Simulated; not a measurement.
# Charge state +1 of La_Sr in SrO (Fm-3m), part 2 of 2

One charge state (+1) of a substitutional impurity in SrO (Fm-3m), run in a cell of 54 host atoms with 1 Sr taken out and 1 La put in.

Plane-wave PAW DFT, r2SCAN; relaxation and single points of a defect supercell at fixed charge in a uniform background.

So far: The structure; Geometry, r2SCAN.

### Step 3. Levels and charges at this geometry

Level of this step: plane-wave PAW DFT, r2SCAN; single point of a charged defect supercell on the structure relaxed with r2SCAN; PAW set soft_1.

Defect states can disperse in a cell of this size, so the energy is taken again at a 2×2×2 shifted mesh, on the relaxed structure. This run also reports how far each state near the gap is spread.

The sampling is now a 2×2×2 shifted mesh.

Input file qp1.point/input.yaml:

```yaml
crystal:
  checkpoint: "../qp1.relax.run"
  host: checkpoint
total_charge: 1
basis:
  ecutwfc: 500
  xc_grid: 2
hamiltonian:
  xc: r2scan
  pseudopotentials: { kind: paw, paw: { folder: soft_1 } }
kpoints:
  mp_grid: { grid: [2, 2, 2], shift: [0.5, 0.5, 0.5] }
scf:
  occupations: { method: fermi_dirac, width: 0.01 }
  max_iter: 80
output:
  forces: true
  eigenvalues: true
  charged_corrections:
    epsilon: 3.86
    static_epsilon: 21.43
    defect_position: [0.5, 0.5, 0.5]
  eigenstates: { localisation: true }
  populations: true
  band_densities: [{ bands: [v1, v1] }, { bands: [c1, c1] }]
  write_density: true
  write_potential: true
  volumetric_format: npy
checkpoint:
  read: "../qp1.relax.run"
  write: "../qp1.point.run"
  compress: false
  write_wavefunctions: false
  write_every: 100000
```

Command:

```
$ dft run input.yaml --threads 8 --pin off --max-ram 15073MiB --backend cpu --events-out ev --progress --plain --runs-dir out
```

Numbers of over 12 decimals in the logs are rounded to 6 here.

The program printed:

```text
[...]
crystal.checkpoint: the structure is that of <dir>, a `relax` run, at its step 4: its result, under r2scan at a charge of 1 e; 54 atoms read, 0 with a starting moment; crystal.structure_sha256 for this input is
La: projections on atomic orbitals take those of the free atom [Kr 4d10] 4f0 5s2 5p6 5d1 6s2, of charge +0.00 (hamiltonian.pseudopotentials.projection_atoms); the dataset's partial waves leave at most 1.9e-5 of an orbital's norm unspanned inside its sphere
[...]
Crystal: 54 atoms, lattice volume = 927.516 Å³
Basis set: ecut = 500 eV, 23505 PW (Γ), exchange–correlation on 160×160×160 points (8 copies of the dense FFT grid, shifted against one another)
Bands: 270, of which v1, the nominal top of the filled ones, is band 216 counted from 1 (215 counted from 0)
Symmetry: 1 space group operations
[...]
k-points: 4 of 8 (time reversal used)
[...]
Stability of the state it starts from, as read at its close in the unpolarized treatment: not read negative (Ritz values of 1 − χ₀K, real part plus size of imaginary part, from 1.0 to 1.9, by its mixing steps under no symmetry)
[...]
SCF iter   1: F=—  HF=-114151.981574 eV  |F-HF|=—  |Δ(HF+E_count)|=         —  Δρ=5.44e-4  dr2=2.91e-3  dr2_τ=1.53e-4  ethr=2.76e-7  ⟨swp⟩=11.0  Hψ=10775  notcnv=0  defer=1
eigensolver tolerance schedule calibrated: the retry pair's looser diagonalisation under-reported the residual by θ = 0.59 (0.15/decade); [...]
[...]
SCF iter   2: F=—  HF=-114151.981014 eV  |F-HF|=—  |Δ(HF+E_count)|=   5.60e-4  Δρ=2.64e-4  dr2=3.03e-4  dr2_τ=1.16e-4  ethr=2.76e-7  ⟨swp⟩=3.2  Hψ=2049  notcnv=0  defer=1
[...]
SCF iter   6: F=-114151.982657 eV  HF=-114151.982657 eV  |F-HF|=1.56e-9  |Δ(HF+E_count)|=   1.60e-7  Δρ=2.34e-6  dr2=3.13e-8  dr2_τ=5.16e-9  ethr=1.09e-11  ⟨swp⟩=15.2  Hψ=9970  notcnv=0
SCF 1 converged in 6 iterations: F = -114151.982657 eV  dr2 = 3.13e-8
[...]
SCF converged after 6 iterations
Free energy (F): -114151.982657 eV
[...]
Internal energy: -114151.982657 eV  (E = F + TS)
E sigma→0 (E₀):  -114151.982657 eV
Fermi energy:    9.588606 eV
[...]
--- Forces (eV/Å), atoms counted from 1 ---
  atom   1  Sr    -0.00022943    -0.00057901    -0.00095423
  atom   2  O      0.00067489     0.00006544     0.00046358
  [... 24 atoms left out ...]
  atom  27  La    -0.00045986    -0.00011464    -0.00036567
  [... 1 atom left out ...]
  atom  29  Sr    -0.00409474    -0.00373239    -0.00102080
  atom  30  O     -0.00089563    -0.00130718    -0.00176229
  [... 2 atoms left out ...]
  atom  33  Sr    -0.00449748    -0.00045225    -0.00415453
  atom  34  O     -0.00128978    -0.00231679    -0.00107534
  [... 1 atom left out ...]
  atom  36  O      0.00170084     0.00091767     0.00095092
  [... 8 atoms left out ...]
  atom  45  Sr    -0.00010855    -0.00416398    -0.00449379
  atom  46  O     -0.00192279    -0.00126823    -0.00109891
  [... 1 atom left out ...]
  atom  48  O      0.00132262     0.00183980     0.00153812
  [... 3 atoms left out ...]
  atom  52  O      0.00099953     0.00139131     0.00249744
  [... 2 atoms left out ...]
  max |Σ_I F_I| component: 8.66e-4 eV/Å
--- Charged-cell corrections in eV (Makov–Payne, q = +1.000 e, ε = 3.860 of the electrons, 21.430 with the ions) ---
[...]
E_corr1          = +0.552417  (monopole, q²α_M/2εL)
  F Makov-Payne    = n/a  (the rows are of the electrons' constant alone; dft place-levels tells what screens the charge)
[...]
--- Band table (eV) ---
[...]
[... further k-points left out ...]
--- Löwdin populations: 54 sites ---
  site symbol       q [e]
     0     Sr      8.3316
     1      O      7.3704
  [... 24 atoms left out ...]
    26     La     10.3639
  [... 1 atom left out ...]
    28     Sr      8.3151
    29      O      7.1709
  [... 2 atoms left out ...]
    32     Sr      8.3151
    33      O      7.1708
  [... 1 atom left out ...]
    35      O      7.1709
  [... 8 atoms left out ...]
    44     Sr      8.3151
    45      O      7.1709
  [... 1 atom left out ...]
    47      O      7.1709
  [... 3 atoms left out ...]
    51      O      7.1708
  [... 2 atoms left out ...]
  spilling = 0.017083 (of n_electrons = 432.000000)
--- Band densities, each state counted as filled ---
  window                                       electrons  max residual (eV)  cut levels
  bands: [v1, v1]                               2.000000             3.5e-9           1
  bands: [c1, c1]                               2.000000             1.1e-4           1
```

Run time: 72 s. Hardware: 8 threads of Arm Neoverse V1, shared host; peak memory 5.8 GiB.

Under r2SCAN at a 2×2×2 shifted mesh the largest force component on this structure is 0.00 eV/Å.

States next to the filling edge at the first k-point, on the run's own zero (eigenstates.tsv). The participation number counts the atoms that a state is spread over, of 54; bands count from 0.

```csv
spin,band,energy (eV),occupation,participation,largest share on,share
both,210,7.485,2.00,20.4,O28,0.07
both,211,7.493,2.00,17.8,O54,0.10
both,212,7.493,2.00,17.8,O28,0.10
both,213,7.498,2.00,17.5,O10,0.08
both,214,7.577,2.00,20.0,O18,0.07
both,215,7.577,2.00,20.0,O26,0.07
both,216,11.839,0.00,45.4,La27,0.06
both,217,11.839,0.00,45.4,La27,0.06
both,218,11.846,0.00,44.6,La27,0.07
both,219,12.292,0.00,37.8,La27,0.10
both,220,12.367,0.00,47.8,La27,0.04
```

Under r2SCAN at the first k-point of a 2×2×2 shifted mesh, the highest filled state is spread over 20 of 54 atoms, and the lowest empty one, 4.26 eV above it, is spread over 45 of 54 atoms.

Valence electrons by atom (Löwdin), nearest atoms first, with the excess over far atoms of the same element, which can also hold differences between inequivalent host sites (the log counts sites from 0):

```
atom  distance from the centre (Å)  electrons  excess
La27                          0.00     10.364       -
 O48                          2.48      7.171  -0.202
 O52                          2.48      7.171  -0.202
 O36                          2.48      7.171  -0.202
 O46                          2.48      7.171  -0.202
 O30                          2.48      7.171  -0.202
 O34                          2.48      7.171  -0.202
Sr45                          3.67      8.315  -0.016
```

Smooth density of the highest filled band in the ac plane at fractional y = 0.500, through the centre, with atoms of Sr and La within 0.45 Å of it.

Ten steps, logarithmic in the rise over the least value, from '_' (0.01 × 1e-3 Å⁻³) to '@' (2.41 × 1e-3 Å⁻³), each cell a mean:
```
==--==++====**%%%%##**==--========++++++++====****++==**####**
++--::==++==++##%%%%##++==****==--==++****==--**##**==++**####
++++++++**##++++######**++%%@@**..--==++++++++%%@@@@**====****
++==++##**++##++==++++++==**%%**++**====++++==##@@%%**##++==++
****++++##**++++--::::::..::==++%%%%++==******++==++%%@@%%++**
##%%##**==++++==::::------::::==####++==**##%%##++++%%@@%%++**
##%%%%##**--::::::::--======--::--==----++##%%%%##++==++++--++
++######**==::----------====--::::..____--++######**++++++====
====++**++==::--====--::::::........______::==++++++==++****++
====++****--..--====--::--==--..____________::==++++====++**++
====**%%@@**--::------::--++**==::____......--**%%%%**--==++++
======**##++++==::::::..__--++++==::____::::::++####====----==
++==--::--##%%##==::::..____::==++++--..::----::--==%%@@##====
++++++====**####++::....______..==**==::::====--::--##%%##++==
++****++========--..____________..::::..::======::::==++++==--
==++++++++++******++--____....::::::--::::--====::--++**##**++
++--==++==++**%%%%##++--....::::----======------::::++##%%%%##
##++++####++++##%%%%##++--++++==::--======--::::--====**%%%%%%
##**##@@@@##==++######++==##%%##--::::::::::::==++****==++####
++++**%%%%******++++++++==**%%**++**--------::==**++**##++==++
++++====**%%@@@@**==++++========%%@@**++******==++##******++==
**##**++==##%%%%**==++**++==----##%%**++##%%%%##++++**++====++
**####**====****==--++****++==--==++====**##%%%%##++==++==::==
==++****++++**##**++====++++++============**##%%##**==++++++--
```
Columns run along a (10.9 Å), rows up along c (10.9 Å). Atoms in or near the plane, at fractional coordinates: Sr at (0.17, 0.17), Sr at (0.16, 0.50), Sr at (0.16, 0.84), Sr at (0.50, 0.16), La at (0.50, 0.50), Sr at (0.50, 0.84), Sr at (0.84, 0.16), Sr at (0.84, 0.50), Sr at (0.83, 0.83).

Smooth density of the lowest empty band in the ac plane at fractional y = 0.500, through the centre, with atoms of Sr and La within 0.45 Å of it.

Values in units of 1e-3 Å⁻³, 13 rows by 16 columns, each cell a mean:
```
2.6 3.0 2.6 2.6 2.6 2.4 2.4 3.0 2.9 2.3 2.0 2.2 2.9 2.4 2.0 2.2
2.3 3.5 1.8 3.4 2.7 2.5 3.6 2.4 2.8 2.8 2.1 2.6 2.9 2.0 2.6 2.0
2.3 3.2 2.6 3.5 3.3 2.1 2.5 3.8 2.4 3.7 2.5 2.2 2.8 1.6 3.0 2.7
2.5 2.7 2.7 3.3 3.3 2.9 3.2 3.5 3.6 2.6 2.5 2.4 2.3 2.6 2.8 2.3
2.1 2.9 2.5 2.1 2.9 4.1 6.1 6.9 4.1 2.3 1.8 2.3 2.8 2.2 2.1 2.0
2.4 3.2 3.2 3.4 3.3 5.6 9.5 7.7 7.1 4.7 2.6 2.6 3.6 3.0 2.9 2.4
2.6 3.6 1.3 3.3 3.7 3.8 7.6 5.3 3.6 8.8 5.3 3.4 4.5 1.1 3.2 2.9
2.2 2.5 3.0 3.7 2.8 2.1 3.2 6.1 8.8 9.2 6.5 3.6 2.8 3.3 3.5 2.4
1.9 2.1 2.1 2.4 2.5 2.0 2.0 3.0 5.0 5.7 4.1 3.1 2.3 2.1 2.7 2.3
2.5 2.9 3.0 2.5 2.4 2.6 2.9 3.6 4.0 3.0 2.7 3.2 4.1 3.2 2.9 2.6
2.3 3.2 1.1 2.4 2.5 2.2 3.3 2.2 2.6 3.2 2.1 2.6 3.7 1.3 3.3 2.4
2.0 2.3 2.7 2.9 2.9 2.1 2.4 3.3 2.6 3.6 2.8 2.6 3.3 2.7 3.4 2.7
2.3 2.1 2.1 2.6 2.4 1.9 2.1 2.5 2.8 2.3 2.2 2.5 2.5 2.3 2.6 2.6
```
Columns run along a (10.9 Å), rows up along c (10.9 Å). Atoms in or near the plane, at fractional coordinates: Sr at (0.17, 0.17), Sr at (0.16, 0.50), Sr at (0.16, 0.84), Sr at (0.50, 0.16), La at (0.50, 0.50), Sr at (0.50, 0.84), Sr at (0.84, 0.16), Sr at (0.84, 0.50), Sr at (0.83, 0.83).

Electrostatic potential energy in the ac plane at fractional y = 0.500, through the centre, with atoms of Sr and La within 0.45 Å of it. With pseudopotentials it is smooth inside the atoms' cores, unlike the true potential.

Ten even steps from '0' (-143 eV) to '9' (12 eV), each cell a mean:
```
9999999999999999999999999999999
9998899999999888999999998899999
9985347999999733689999984358999
9985002799999710059999983004899
9998411599999962038999997202799
9999876799999997678999999866899
9999999999999999999999999999999
9999999999999999999999999999999
9999999999999999999999999999999
9998899999999888999999998899999
9985357999998777789999985358999
9985002799998778878999984004899
9998301699999878877999997301699
9999876799999987778999999866899
9999999999999999989999999999999
9999999999999999999999999999999
9999999999999999999999999999999
9998899999999889999999998899999
9986347999999744799999985358999
9985002799999710169999983004899
9998401589999851038999997201699
9999876799999997668999999866799
9999999999999999999999999999999
9999999999999999999999999999999
```
Columns run along a (10.9 Å; values clipped at the 3rd and 97th percentile), rows up along c (10.9 Å). Atoms in or near the plane, at fractional coordinates: Sr at (0.17, 0.17), Sr at (0.16, 0.50), Sr at (0.16, 0.84), Sr at (0.50, 0.16), La at (0.50, 0.50), Sr at (0.50, 0.84), Sr at (0.84, 0.16), Sr at (0.84, 0.50), Sr at (0.83, 0.83).

From the caveats of place-levels on the r2SCAN run of this state at a 2×2×2 shifted mesh, each cut to its opening words:

- charge +1: how wide its charge is, is not read beside other atoms or cores, and a band state would take no correction
- charge +1: its alignment with the host at atomic sites is doubtful: the cell is too small to show whether the defect's potential has decayed: take a larger one

### Step 4. Summary of results

```yaml
charge: +1
total_moment: none, the run has no spin polarisation
energy_gained_in_the_first_finished_relaxation_of_this_state_as_set_up: 1.15 eV, from the randomly displaced start
largest_displacement_from_the_ideal_sites: 0.10 Å
neighbours_of_la27: O 2.48, O 2.48, O 2.48, O 2.48, O 2.48, O 2.48 Å
move_of_la27_off_its_site: 0.00 Å
highest_filled_state_at_the_first_k_point: spread over 20 of 54 atoms
lowest_empty_state_at_the_first_k_point: 4.26 eV above it, spread over 45 of 54 atoms
```

**Reading.** At charge +1 the cell relaxes by 1.15 eV from its start (a figure that depends in part on that start) in its first finished relaxation; after the last one (r2SCAN) atoms stand up to 0.10 Å from the ideal sites; at the first k-point the highest filled state is spread over 20 of 54 atoms and the lowest empty one lies 4.26 eV above it. place-levels (r2SCAN) holds charge +1 at 0 μB, and puts (+1/0) at 3.85 eV (with band filling) above the valence top, with a gap of 3.80 eV. The energy fell by 1.152 eV from the randomly displaced start; against the sites as typed, O52 ends farthest off, by 0.10 Å, once the mean shift is taken out. Against a neutral run at the same places, place-levels reads the difference in charge as wide (3.62 Å where it is widest against the cell, wide from 1.55 Å); the carrier so read can be that of either run. Limits: r2SCAN makes the gap too small and tends to spread out bound carriers; spin–orbit coupling, which can matter with heavy atoms, is left out.

[Logs are printed without paths, hosts, clocks, repeated set-up lines and the standing remarks that a program may print on its own settings, such as how far it seeks lower states.]

[Hosts, paths, dates, database ids (printed as entryN), source tags and the programs' standing remarks are cut or masked in the printed files.]

[A defect's name tells the site on which it was built; relaxed atoms can leave that site.]

[For some hosts the program warned that the k-mesh of the response run may be too coarse for force constants and the static dielectric constant; such warnings are not shown here.]
